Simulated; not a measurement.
## Si2Mo (I4/mmm): energy less the reference against volume, fitted and tested on a withheld row

The database entry behind the starting cell is an old determination (1927), so it need not match the best structure at ambient conditions.

System: Si2Mo (I4/mmm), 2 Si and 1 Mo in the cell. From the study “Phonons of Si2Mo (I4/mmm) against volume”.

Method: DFT LDA, scalar-relativistic, plane waves, PAW; PAW set soft_1. Settings shared by all rows: cutoff 420 eV. The PAW files were made for PBE; the program adapts parts of them to the functional of the run, but their partial waves stay those of PBE, an approximation that was not tested in this session. Only the zone centre was solved, so an instability at another wavevector cannot show here.

Each row is one cell with its response, relaxed at fixed volume as far as symmetry leaves anything free; energies are extrapolated to zero smearing, and E0 is that at rest; shape and atoms are relaxed in each cell where symmetry leaves them free; all runs use 20×20×20 k points and Methfessel-Paxton smearing of 0.2 eV.

The table, with one value held back:

| volume (Å³/atom) | energy less the reference (meV/atom) |
| --- | --- |
| 11.756 | ? |
| 12.017 | 68.2 |
| 12.279 | 36.9 |
| 12.54 | 15.8 |
| 12.801 | 3.8 |
| 12.932 | 0.9 |
| 13.062 | 0.0 |
| 13.324 | 3.5 |
| 13.585 | 13.6 |
| 13.846 | 29.7 |

Choose a law, fit it, and give the withheld energy less the reference (volume = 11.756 Å³/atom).

**Law.** Energy against volume follows the Birch–Murnaghan form, which is a polynomial in the Eulerian strain: third order, a cubic in t = (V/12.932)^(−2/3) − 1. In symbols, E = c0 + c1 t + c2 t² + c3 t³, with energy less the reference in meV/atom.

**Fit.** Least squares on 9 rows gives c0 = 0.91509, c1 = 281.867, c2 = 20994.7 and c3 = 3008.68.

| volume (Å³/atom) | t | computed | fit | computed − fit |
| --- | --- | --- | --- | --- |
| 12.017 | 0.050138 | 68.2 | 68.20 | 0.00 |
| 12.279 | 0.035146 | 36.9 | 36.89 | 0.01 |
| 12.54 | 0.020733 | 15.8 | 15.81 | -0.01 |
| 12.801 | 0.0068108 | 3.8 | 3.81 | -0.01 |
| 12.932 | 0 | 0.9 | 0.92 | -0.02 |
| 13.062 | -0.0066461 | 0.0 | -0.03 | 0.03 |
| 13.324 | -0.019711 | 3.5 | 3.49 | 0.01 |
| 13.585 | -0.032308 | 13.6 | 13.62 | -0.02 |
| 13.846 | -0.044507 | 29.7 | 29.69 | 0.01 |

The slope vanishes at t = -0.006723, so the minimum lies at V = 12.932 × (1 + t)^(−3/2) = 13.06 Å³/atom. There B = V d²E/dV² = (4/9)(1 + t)² (d²E/dt²) / V = 225 GPa.

**Prediction.** At volume = 11.756 Å³/atom, t = 0.065624, so the law predicts 110.68 meV/atom. The computed value is 110.8 meV/atom, 0.12 above the prediction. The row lies beyond the fitted rows, so this is an extrapolation. The miss is 7.9 times the rms residual of the fit, 0.02.

Wall times in the study that this comes from, which may hold more runs than are used here (LDA, Si2Mo, 3 atoms, cutoff 420 eV), all on 4 threads of AMD EPYC 7B13 (Zen 3), shared host:

| run | k-mesh | runs | wall time |
| --- | --- | --- | --- |
| cell relaxation | 18×18×18 | 1 | 21 s |
| cell relaxation | 20×20×20 | 10 | 15 to 22 s each |
| DFPT phonons | 20×20×20 | 10 | 63 to 66 s each |

[Hosts, paths, dates, database ids (printed as entryN), source tags and the programs' standing remarks are cut or masked in the printed files.]
